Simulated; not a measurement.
# TmCd (Pm-3m): the cell at rest, part 2 of 2

Aim: bring TmCd (Pm-3m) to small forces and stress, as phonons need.

DFT PBEsol, scalar-relativistic, plane waves, PAW.

So far. Step 5 (The orders compared): The start carried on is the antiferromagnetic, q = (0.5, 0.5, 0.5) one. Step 6 (Probe on a coarse mesh): The coarse mesh shows no gap and a pressure of 2.3 GPa.

In doubt: a part-filled 4f shell, where there is one, can sit in one of many states, so energies may not be the lowest and differences between runs may mislead; derivatives with an open 4f shell can jump between states, which bears on forces and vibrations.

## 7. Relaxation (continued)

Spin density in the bc plane at fractional x = 0.500, with atoms of Tm within 0.2 Å of it.

Ten even steps from '_' (-4.0 e/Å³) to '@' (3.2 e/Å³), each cell a mean:
```
++++++++++++++++++++++++++++
++++++**++++++++++++++++++++
++++**@@%%++++++++++++++++++
++++**@@%%++++++++++++++++++
++++++**++++++++++++++++++++
++++++++++++++++++++++++++++
++++++++++++++++++++++++++++
++++++++++++++++++++++++++++
++++++++++++++++++++--==++++
++++++++++++++++++==__::++++
++++++++++++++++++++--==++++
++++++++++++++++++++++++++++
++++++++++++++++++++++++++++
```
Columns run along b (5.2 Å), rows up along c (5.2 Å). Atoms in or near the plane, at fractional coordinates: Tm at (0.25, 0.75), Tm at (0.75, 0.25).

Valence density in the bc plane at fractional x = 0.500, with atoms of Tm within 0.2 Å of it. It is the smooth field of the valence electrons, not physical close to the nuclei.

Ten steps, logarithmic in the rise over the least value, from '_' (0 e/Å³) to '@' (41 e/Å³), each cell a mean:
```
____......__________________
__..==++++--________________
__--**@@%%++..______________
__--**@@%%++..______________
__..==++++--________________
____..::..__________________
____________________________
__________________::----..__
________________::++####==..
________________--##@@@@++..
________________::++%%##==..
________________..::----..__
____________________________
```
Columns run along b (5.2 Å), rows up along c (5.2 Å). Atoms in or near the plane, at fractional coordinates: Tm at (0.25, 0.75), Tm at (0.75, 0.25).

ELF in the bc plane at fractional x = 0.500, with atoms of Tm within 0.2 Å of it. It is the smooth field of the valence electrons, not physical close to the nuclei.

Values, 13 rows by 14 columns, each cell a mean:
```
0.08 0.09 0.23 0.34 0.30 0.16 0.07 0.11 0.17 0.18 0.17 0.17 0.18 0.15
0.08 0.32 0.65 0.73 0.71 0.51 0.18 0.11 0.26 0.35 0.36 0.36 0.33 0.18
0.13 0.53 0.74 0.49 0.62 0.69 0.31 0.11 0.26 0.38 0.39 0.39 0.35 0.16
0.13 0.53 0.73 0.47 0.62 0.70 0.31 0.11 0.26 0.38 0.39 0.39 0.35 0.16
0.09 0.33 0.64 0.72 0.71 0.51 0.17 0.10 0.26 0.35 0.36 0.36 0.33 0.17
0.08 0.10 0.25 0.35 0.31 0.16 0.07 0.11 0.17 0.19 0.18 0.18 0.18 0.14
0.10 0.11 0.11 0.11 0.11 0.11 0.11 0.09 0.08 0.11 0.16 0.15 0.09 0.08
0.10 0.23 0.28 0.28 0.28 0.27 0.17 0.08 0.18 0.45 0.58 0.54 0.33 0.10
0.10 0.27 0.38 0.39 0.39 0.34 0.17 0.12 0.44 0.73 0.68 0.71 0.64 0.24
0.10 0.27 0.39 0.39 0.39 0.35 0.17 0.15 0.55 0.71 0.37 0.54 0.72 0.32
0.10 0.27 0.38 0.39 0.39 0.34 0.17 0.12 0.45 0.72 0.67 0.73 0.66 0.24
0.10 0.24 0.29 0.29 0.29 0.27 0.17 0.08 0.20 0.46 0.60 0.56 0.33 0.09
0.11 0.11 0.10 0.10 0.10 0.11 0.11 0.09 0.08 0.11 0.15 0.13 0.08 0.08
```
Columns run along b (5.2 Å), rows up along c (5.2 Å). Atoms in or near the plane, at fractional coordinates: Tm at (0.25, 0.75), Tm at (0.75, 0.25).

In this step the volume went from 24.21 to 25.32 Å³/atom.

## 8. Relaxing to small forces for the phonons

Phonons need a cell at rest on their own settings, so the relaxation is repeated with tight tolerances on forces and stress on the k mesh and occupations of the first response run.

input.yaml

```yaml
crystal:
  lattice:
    - [3.6998837677, 3.6998837677, 0.0]
    - [3.6998837677, 0.0, 3.6998837677]
    - [3.6998837677, 0.0, -3.6998837677]
  atoms:
    - { symbol: Tm, position: [0.5, 0.25, 0.75], spin: 1.43 }
    - { symbol: Tm, position: [0.5, 0.75, 0.25], spin: -1.43 }
    - { symbol: Cd, position: [0.0, 0.0, 0.0] }
    - { symbol: Cd, position: [0.0, 0.5, 0.5] }
kpoints:
  mp_grid: { grid: [12, 12, 12] }
hamiltonian:
  xc: pbesol
scf:
  occupations: { method: gaussian, width: 0.15 }
output:
  forces: true
  stress: true
  eigenvalues: true
  populations: true
magnetization:
  spin_polarized: true
relax:
  adjacent_minimum: "off"
  f_tol: 0.001
  max_steps: 60
  cell: { stress_tol: 0.01 }
```

Run with:

```sh
dft run input.yaml --threads 8 --pin off --max-ram 14336MiB --backend cpu --events-out ev --progress --plain --runs-dir out
```

Numbers of over 12 decimals in the logs are rounded to 6 here.

Output:

```text
[...]
Crystal: 4 atoms, lattice volume = 101.296 Å³
Basis set: ecut = 420 eV, 1989 PW (Γ), exchange–correlation on 72×72×72 points (8 copies of the dense FFT grid, shifted against one another)
Bands: 54, of which v1, the nominal top of the filled ones, is band 43 counted from 1 (42 counted from 0)
[...]
- { symbol: Tm, position: [0.5, 0.25, 0.75] }
    - { symbol: Tm, position: [0.5, 0.75, 0.25] }
    - { symbol: Cd, position: [0, 0, 0] }
    - { symbol: Cd, position: [0, 0.5, 0.5] }
--- Löwdin populations: 4 sites ---
  site symbol       q [e]    m [muB]
     0     Tm     23.8764     1.2911
     1     Tm     23.8764    -1.2911
     2     Cd     18.8270    -0.0000
     3     Cd     18.8270    -0.0000
  spilling = 0.006896 (of n_electrons = 86.000000)
[key lines of the parts left out:]
SCF converged after 10 iterations
Magnetization: 0.0000 μB (43.0000 up, 43.0000 down)
Free energy (F): -41960.685508 eV
Fermi energy:    13.469047 eV
P = ⅓ Tr σ = -0.0020 GPa (-0.020 kbar)
```

Elapsed: 14 s, on 8 threads of Intel Xeon Platinum 8488C (Sapphire Rapids), shared host; peak memory 1 GiB; 94 s of CPU time.

Little changed from the start: no atom moved by 0.005 Å and no cell edge by 0.1 %.

Numbers from this step:

```
absolute magnetization : 2.638 μB
site moments           : 1.305, -1.305, 1.62e-15, -1.62e-15 μB
pressure               : -0.001961 GPa
volume per atom        : 25.33 Å³
```

The forces vanish by symmetry and the pressure is -0.002 GPa, within the tolerances set. The cell now holds 25.33 Å³/atom.

## 9. What came out

```json
{
 "space group after relaxation (within 0.01 Å)": "Pm-3m",
 "lattice constant a": "3.700 Å",
 "lattice constant b": "3.700 Å",
 "lattice constant c": "3.700 Å",
 "volume per atom": "25.3 Å³"
}
```

In words: The forces vanish by symmetry and the pressure is -0.002 GPa, within the tolerances set. The cell now holds 25.33 Å³/atom. The relaxation keeps the symmetry of its start, so it says nothing on stability against lower symmetry. The magnetic order is imposed (antiferromagnetic, q = (0.5, 0.5, 0.5), in the reciprocal basis of the primitive cell) and the runs use its cell of 4 atoms, a multiple of the chemical cell, so that Γ here also holds zone-boundary modes of the chemical cell; it can lower the symmetry of the database entry. The magnetic state is the one that the run reached from its starting moments; a lower one was not ruled out. The 4f shell is treated without a U, so valence and screening may be off. Spin-orbit coupling is left out, which can matter for the heavy elements here.

[Logs are printed without paths, hosts, clocks, repeated set-up lines and the standing remarks that a program may print on its own settings, such as how far it seeks lower states.]

[Hosts, paths, dates, database ids (printed as entryN), source tags and the programs' standing remarks are cut or masked in the printed files.]
